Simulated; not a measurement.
# Charge state +1 of Rb_Zn in ZnO (P6_3mc), part 2 of 2

One charge state (+1) of a substitutional impurity in ZnO (P6_3mc), run in a cell of 72 host atoms with 1 Zn taken out and 1 Rb put in.

Plane-wave PAW DFT, r2SCAN; relaxation and single points of a defect supercell at fixed charge in a uniform background.

So far: The starting structure; Relaxing the atoms, r2SCAN.

### Step 2. Relaxing the atoms, r2SCAN (continued)

Level of this step: plane-wave PAW DFT, r2SCAN; relaxation of all atoms of a defect supercell at fixed charge in a uniform background; PAW set soft_1.

The steps of the relaxation:

```tsv
step	energy less that of the first step (eV)	largest force component (eV/Å)
1	0.0000	7.7308
2	-4.7029	4.1251
3	-7.1083	2.0268
4	-8.1928	0.4951
5	-8.3628	0.1465
6	-8.3908	0.0932
7	-8.3808	0.1779
8	-8.3961	0.0115
```

Relaxation step 7 was tried and not accepted.

The atoms that moved most (Å, from the sites as typed, ahead of the random displacement, the mean shift of all atoms taken out):

```tsv
atom	dx	dy	dz	length
O40	0.006	0.004	0.760	0.760
O35	0.372	-0.223	-0.213	0.483
O43	-0.009	0.412	-0.212	0.463
O11	-0.360	-0.195	-0.214	0.462
Rb38	0.013	-0.011	0.180	0.181
O47	-0.003	0.089	0.143	0.168
O39	0.076	-0.045	0.141	0.167
O15	-0.077	-0.038	0.141	0.165
```

The largest force component ends at 0.0115 eV/Å, within the tolerance of 0.02 eV/Å. The energy fell by 8.40 eV, counted from the randomly displaced start.

Neighbours of Rb38 at the end:

```tsv
atom	distance (Å)
O11	2.502
O35	2.503
O43	2.507
O40	2.557
Zn37	3.211
Zn13	3.219
Zn45	3.227
Zn6	3.260
Zn62	3.265
Zn30	3.266
Zn70	3.267
Zn14	3.280
Zn46	3.282
```

### Step 3. Single point

The relaxed structure is kept and the sampling changed to a 2×2×2 shifted mesh. This run also reports how far each state near the gap is spread.

The sampling is now a 2×2×2 shifted mesh.

The input, qp1.point/input.yaml:

```yaml
crystal:
  checkpoint: "../qp1.relax_smeared.run"
  host: checkpoint
total_charge: 1
basis:
  ecutwfc: 500
  xc_grid: 2
hamiltonian:
  xc: r2scan
  pseudopotentials: { kind: paw, paw: { folder: soft_1 } }
kpoints:
  mp_grid: { grid: [2, 2, 2], shift: [0.5, 0.5, 0.5] }
scf:
  occupations: { method: fermi_dirac, width: 0.01 }
  max_iter: 100
output:
  forces: true
  eigenvalues: true
  charged_corrections:
    epsilon: [5.3, 5.3, 5.34]
    static_epsilon: [10.07, 10.07, 10.93]
    defect_position: [0.444444, 0.555556, 0.500209]
  eigenstates: { localisation: true }
  populations: true
  band_densities: [{ bands: [v1, v1] }, { bands: [c1, c1] }]
  write_density: true
  write_potential: true
  volumetric_format: npy
  elf: true
checkpoint:
  read: "../qp1.relax_smeared.run"
  write: "../qp1.point.run"
  compress: false
  write_wavefunctions: false
  write_every: 100000
```

The run is started by

```bash
$ dft run input.yaml --threads 4 --pin off --max-ram 15073MiB --backend cpu --events-out ev --progress --plain --runs-dir out
```

Numbers of over 12 decimals in the logs are rounded to 6 here.

Output:

```text
[...]
crystal.checkpoint: the structure is that of <dir>, a `relax` run, at its step 8: its result, under r2scan at a charge of 1 e; 72 atoms read, 0 with a starting moment; crystal.structure_sha256 for this input is
[...]
Crystal: 72 atoms, lattice volume = 850.248 Å³
Basis set: ecut = 500 eV, 21561 PW (Γ), exchange–correlation on 144×144×160 points (8 copies of the dense FFT grid, shifted against one another)
Bands: 394, of which v1, the nominal top of the filled ones, is band 322 counted from 1 (321 counted from 0)
Symmetry: 1 space group operations
[...]
k-points: 4 of 8 (time reversal used)
[...]
Stability of the state it starts from, as read at its close in the unpolarized treatment: not read negative (Ritz values of 1 − χ₀K, real part plus size of imaginary part, from 1.0 to 1.3, by its mixing steps under no symmetry)
[...]
SCF iter  19: F=-140173.188068 eV  HF=-140173.188068 eV  |F-HF|=6.59e-8  |Δ(HF+E_count)|=   1.02e-8  Δρ=2.74e-6  dr2=7.34e-8  dr2_τ=1.17e-9  ethr=1.55e-11  ⟨swp⟩=7.8  Hψ=9190  notcnv=0
SCF 1 converged in 19 iterations: F = -140173.188068 eV  dr2 = 7.34e-8
[...]
SCF converged after 19 iterations
Free energy (F): -140173.188068 eV
[...]
Internal energy: -140173.174255 eV  (E = F + TS)
E sigma→0 (E₀):  -140173.181161 eV
Entropy (-TS):   -0.013813 eV (-0.192 meV/atom)
Fermi energy:    6.889720 eV
[...]
--- Forces (eV/Å), atoms counted from 1 ---
  atom   1  Zn     0.05182101     0.00434466     0.00255982
  atom   2  Zn    -0.00100110     0.03088302    -0.00975940
  [... 3 atoms left out ...]
  atom   6  Zn    -0.01223209     0.02500077    -0.00700919
  [... 4 atoms left out ...]
  atom  11  O      0.00481208    -0.03154119    -0.00704939
  [... 2 atoms left out ...]
  atom  14  Zn    -0.00728569    -0.04052550    -0.04438134
  [... 20 atoms left out ...]
  atom  35  O      0.02329410     0.00433981    -0.02479422
  atom  36  O     -0.04882072     0.03266720    -0.00637752
  [... 1 atom left out ...]
  atom  38  Rb     0.01274644     0.02328204    -0.00799461
  [... 1 atom left out ...]
  atom  40  O     -0.04064983    -0.02028279     0.04471123
  [... 2 atoms left out ...]
  atom  43  O      0.04327619    -0.02084987    -0.01572156
  [... 2 atoms left out ...]
  atom  46  Zn     0.01666288     0.02909721    -0.02676532
  [... 23 atoms left out ...]
  atom  70  Zn    -0.04431461     0.00483079    -0.00281642
  [... 2 atoms left out ...]
  max |Σ_I F_I| component: 7.76e-3 eV/Å
[...]
F Makov-Payne    = n/a  (the rows are of the electrons' constant alone; dft place-levels tells what screens the charge)
[...]
--- Band table (eV) ---
[...]
[... further k-points left out ...]
--- Löwdin populations: 72 sites ---
  site symbol       q [e]
     0     Zn     10.5043
     1     Zn     10.5027
  [... 3 atoms left out ...]
     5     Zn     10.4918
  [... 4 atoms left out ...]
    10      O      7.2607
  [... 2 atoms left out ...]
    13     Zn     10.4911
  [... 20 atoms left out ...]
    34      O      7.2556
    35      O      7.2523
  [... 1 atom left out ...]
    37     Rb      8.2055
  [... 1 atom left out ...]
    39      O      7.3035
  [... 2 atoms left out ...]
    42      O      7.2606
  [... 2 atoms left out ...]
    45     Zn     10.4897
  [... 23 atoms left out ...]
    69     Zn     10.4917
  [... 2 atoms left out ...]
  spilling = 0.009044 (of n_electrons = 644.000000)
--- Band densities, each state counted as filled ---
  window                                       electrons  max residual (eV)  cut levels
  bands: [v1, v1]                               2.000000             3.3e-9           0
  bands: [c1, c1]                               2.000000             6.5e-6           0
```

Run time: 5.1 min. Hardware: 4 threads of Arm Neoverse V1, shared host; peak memory 7.4 GiB.

In the SCF lines HF is the Harris–Foulkes energy and dr2 the Hartree energy of the density residual, in eV; the loop may stop once dr2 is under the threshold and the program's other checks hold. Hψ counts applications of the Hamiltonian.

Under r2SCAN at a 2×2×2 shifted mesh the largest force component on this structure is 0.06 eV/Å.

States next to the filling edge at the first k-point, on the run's own zero (eigenstates.tsv). The participation number counts the atoms that a state is spread over, of 72; bands count from 0.

```tsv
spin	band	energy (eV)	occupation	participation	largest share on	share
both	317	6.658	2.00	46.9	O43	0.05
both	318	6.679	2.00	31.6	O11	0.12
both	319	6.761	2.00	42.5	O40	0.08
both	320	6.782	2.00	23.1	O35	0.11
both	321	6.828	2.00	19.8	O43	0.14
both	322	6.893	0.82	24.6	O35	0.12
both	323	9.757	0.00	69.2	O24	0.02
both	324	10.577	0.00	57.9	Zn29	0.03
both	325	10.727	0.00	58.7	Zn13	0.03
both	326	10.921	0.00	66.6	O20	0.02
both	327	11.512	0.00	57.1	O32	0.03
```

Löwdin populations of the atoms near the centre, and their excess over far atoms of the same element, which can also hold differences between inequivalent host sites (the log counts sites from 0):

```tsv
atom	distance from the centre (Å)	electrons	excess
Rb38	0.17	8.206	-
O43	2.43	7.261	-0.033
O11	2.43	7.261	-0.033
O35	2.45	7.256	-0.038
O40	2.73	7.303	0.010
Zn70	3.25	10.492	-0.013
Zn46	3.26	10.490	-0.015
Zn6	3.26	10.492	-0.013
```

Valence density in the ac plane at fractional y = 0.556, through the centre, with atoms of Zn and O and Rb within 0.45 Å of it. It is the smooth field of the valence electrons, not physical close to the nuclei.

Values in e/Å³, 13 rows by 16 columns, each cell a mean:
```
 1  6  4  0  0  0  4 12  1  0  0  1  7  2  0  0
 0  0  0  0  0  0  0  0  0  0  0  0  0  0  0  0
 0  0  0  0  0  0  2  4  1  0  0  0  0  0  0  0
 1  3  3  1  0  0  2  4  1  0  0  1  4  2  0  0
 0  3  3  0  0  0  0  0  0  0  0  1  3  1  0  0
 0  2  1  0  0  0  1  2  1  0  0  0  2  1  0  0
 1 15 10  0  0  0  2  2  1  0  0  2 19  5  0  0
 0  1  1  0  0  0  0  1  0  0  0  0  1  0  0  0
 0  0  0  0  0  0  0  0  0  0  0  0  0  0  0  0
 0  1  1  0  0  0  1  1  0  0  0  0  1  1  0  0
 1  5  4  0  0  0  3  6  1  0  0  1  6  3  0  0
 0  1  1  0  0  0  1  1  0  0  0  0  1  1  0  0
 1 12  7  0  0  0  3  9  1  0  0  1 14  4  0  0
```
Columns run along a (9.7 Å), rows up along c (10.4 Å). Atoms in or near the plane, at fractional coordinates: Zn at (0.11, 0.00), O at (0.11, 0.19), Zn at (0.11, 0.50), O at (0.11, 0.69), Zn at (0.44, 0.99), O at (0.44, 0.19), Rb at (0.44, 0.52), O at (0.44, 0.76), Zn at (0.78, 0.00), O at (0.78, 0.19), Zn at (0.78, 0.50), O at (0.77, 0.69).

ELF in the ac plane at fractional y = 0.556, through the centre, with atoms of Zn and O and Rb within 0.45 Å of it. It is the smooth field of the valence electrons, not physical close to the nuclei.

Values, 13 rows by 16 columns, each cell a mean:
```
0.15 0.06 0.08 0.22 0.49 0.21 0.07 0.03 0.11 0.38 0.40 0.12 0.06 0.09 0.31 0.49
0.13 0.08 0.08 0.13 0.20 0.11 0.21 0.27 0.14 0.15 0.19 0.09 0.09 0.08 0.24 0.33
0.12 0.31 0.30 0.13 0.13 0.26 0.73 0.70 0.58 0.14 0.12 0.19 0.33 0.22 0.11 0.13
0.44 0.71 0.71 0.42 0.12 0.28 0.73 0.70 0.59 0.14 0.17 0.66 0.65 0.71 0.20 0.12
0.46 0.70 0.71 0.46 0.07 0.09 0.27 0.33 0.19 0.05 0.19 0.66 0.68 0.68 0.22 0.08
0.12 0.13 0.15 0.13 0.05 0.50 0.76 0.64 0.77 0.23 0.07 0.16 0.14 0.14 0.09 0.07
0.12 0.01 0.03 0.14 0.12 0.47 0.70 0.47 0.77 0.21 0.13 0.10 0.01 0.06 0.21 0.35
0.17 0.11 0.11 0.24 0.29 0.12 0.51 0.65 0.33 0.14 0.29 0.14 0.11 0.11 0.33 0.49
0.08 0.07 0.07 0.10 0.14 0.07 0.07 0.09 0.06 0.10 0.13 0.07 0.07 0.07 0.11 0.15
0.29 0.64 0.59 0.20 0.14 0.17 0.58 0.67 0.40 0.14 0.13 0.39 0.65 0.54 0.16 0.14
0.60 0.64 0.71 0.43 0.10 0.33 0.74 0.61 0.67 0.15 0.15 0.69 0.59 0.75 0.31 0.10
0.29 0.47 0.44 0.20 0.05 0.16 0.45 0.52 0.34 0.07 0.08 0.33 0.48 0.42 0.15 0.05
0.12 0.03 0.05 0.13 0.22 0.12 0.08 0.05 0.10 0.17 0.17 0.10 0.02 0.07 0.13 0.15
```
Columns run along a (9.7 Å), rows up along c (10.4 Å). Atoms in or near the plane, at fractional coordinates: Zn at (0.11, 0.00), O at (0.11, 0.19), Zn at (0.11, 0.50), O at (0.11, 0.69), Zn at (0.44, 0.99), O at (0.44, 0.19), Rb at (0.44, 0.52), O at (0.44, 0.76), Zn at (0.78, 0.00), O at (0.78, 0.19), Zn at (0.78, 0.50), O at (0.77, 0.69).

Electrostatic potential energy in the ac plane at fractional y = 0.556, through the centre, with atoms of Zn and O and Rb within 0.45 Å of it. With pseudopotentials it is smooth inside the atoms' cores, unlike the true potential.

Values in eV, 13 rows by 16 columns, each cell a mean:
```
 -2 -34 -26   5  11   5 -30 -43 -11  10  10  -8 -36 -21   7  10
 10   8   9  10  11  11   8   6  10  11  11  10   8   9  11  11
 10  11  10   8   5   8  -8 -21   3   7   6  10  11  11   8   6
  6 -19 -18   7   6   9  -6 -18   4   7   7  -2 -25  -5   6   3
  9 -14 -13  10  10  10   8   7   9  10  11   2 -19  -2  10  10
  4 -18 -14   7  10   4 -27 -40 -11   8  10   0 -20  -8   9  11
 -8 -50 -44  -1  10   3 -41 -53 -20   8   9 -19 -53 -36   5  10
  7  -7  -4   9  12  10   3  -1   7  11  11   5  -9  -1  10  11
 10  11  11  11  10  11  11  11  11  10  10  11  11  11  10   9
  8   0   3   8   3   7   5   0   8   5   5   8  -1   5   6   2
  4 -30 -23   8   7   8 -17 -32  -1   8   8  -2 -33 -15   9   8
  9  -3   1  10  11  11   6   0   9  11  11   8  -5   4  11  11
 -7 -45 -37   2  11   6 -25 -39  -8  10  10 -14 -47 -30   6  10
```
Columns run along a (9.7 Å; values clipped at the 3rd and 97th percentile), rows up along c (10.4 Å). Atoms in or near the plane, at fractional coordinates: Zn at (0.11, 0.00), O at (0.11, 0.19), Zn at (0.11, 0.50), O at (0.11, 0.69), Zn at (0.44, 0.99), O at (0.44, 0.19), Rb at (0.44, 0.52), O at (0.44, 0.76), Zn at (0.78, 0.00), O at (0.78, 0.19), Zn at (0.78, 0.50), O at (0.77, 0.69).

From the caveats of place-levels on the r2SCAN run of this state at a 2×2×2 shifted mesh, each cut to its opening words:

- charge +1: it parts from the run at its places by a charge that spreads by about 3.9 Å along one vector (1.5 Å or more is wide), by its potential at epsilon [5.3, 5.3, [...]
- charge +1: a band-filling correction moves a carrier to the host's band edge, which changes its energy by -0.137 eV
- charge +1: its displacements don't fall off away from the defect: farther atoms stand 0.046 Å off the host's places

### Step 4. Outcome

```yaml
charge: +1
total_moment: none, the run has no spin polarisation
energy_gained_in_the_first_finished_relaxation_of_this_state_as_set_up: 8.40 eV, from the randomly displaced start
largest_displacement_from_the_ideal_sites: 0.76 Å
neighbours_of_rb38: O 2.50, O 2.50, O 2.51, O 2.56, Zn 3.21, Zn 3.22, Zn 3.23, Zn 3.26, Zn 3.26, Zn 3.27, Zn 3.27 Å
move_of_rb38_off_its_site: 0.18 Å
states_at_the_filling_edge: filled in part
```

**Reading.** At charge +1 the cell relaxes by 8.40 eV from its start (a figure that depends in part on that start) in its first finished relaxation; after the last one (r2SCAN) atoms stand up to 0.76 Å from the ideal sites. place-levels (r2SCAN) holds charge +1 at 0 μB (lowest) and 2 μB (0.02 eV over the lowest), and puts (+1/0) at -0.01 eV (with band filling) above the valence top, with a gap of 1.23 eV. The energy fell by 8.396 eV from the randomly displaced start; against the sites as typed, O40 ends farthest off, by 0.76 Å, once the mean shift is taken out. Against a neutral run at the same places, place-levels reads the difference in charge as wide (3.95 Å where it is widest against the cell, wide from 1.46 Å); the carrier so read can be that of either run. Under r2SCAN at a 2×2×2 shifted mesh, some levels at the filling edge are filled in part, under a smearing of 0.01 eV. Under r2SCAN at a 2×2×2 shifted mesh, the place-levels run that reads this state adds a band-filling term of -0.14 eV, which it does where it finds carriers beyond a band edge of the host. Fixed occupations did not converge here, and a width of 0.01 eV did. Keep in mind: r2SCAN makes the gap too small and tends to spread out bound carriers.

[Logs are printed without paths, hosts, clocks, repeated set-up lines and the standing remarks that a program may print on its own settings, such as how far it seeks lower states.]

[Hosts, paths, dates, database ids (printed as entryN), source tags and the programs' standing remarks are cut or masked in the printed files.]

[A defect's name tells the site on which it was built; relaxed atoms can leave that site.]

[For some hosts the program warned that the k-mesh of the response run may be too coarse for force constants and the static dielectric constant; such warnings are not shown here.]
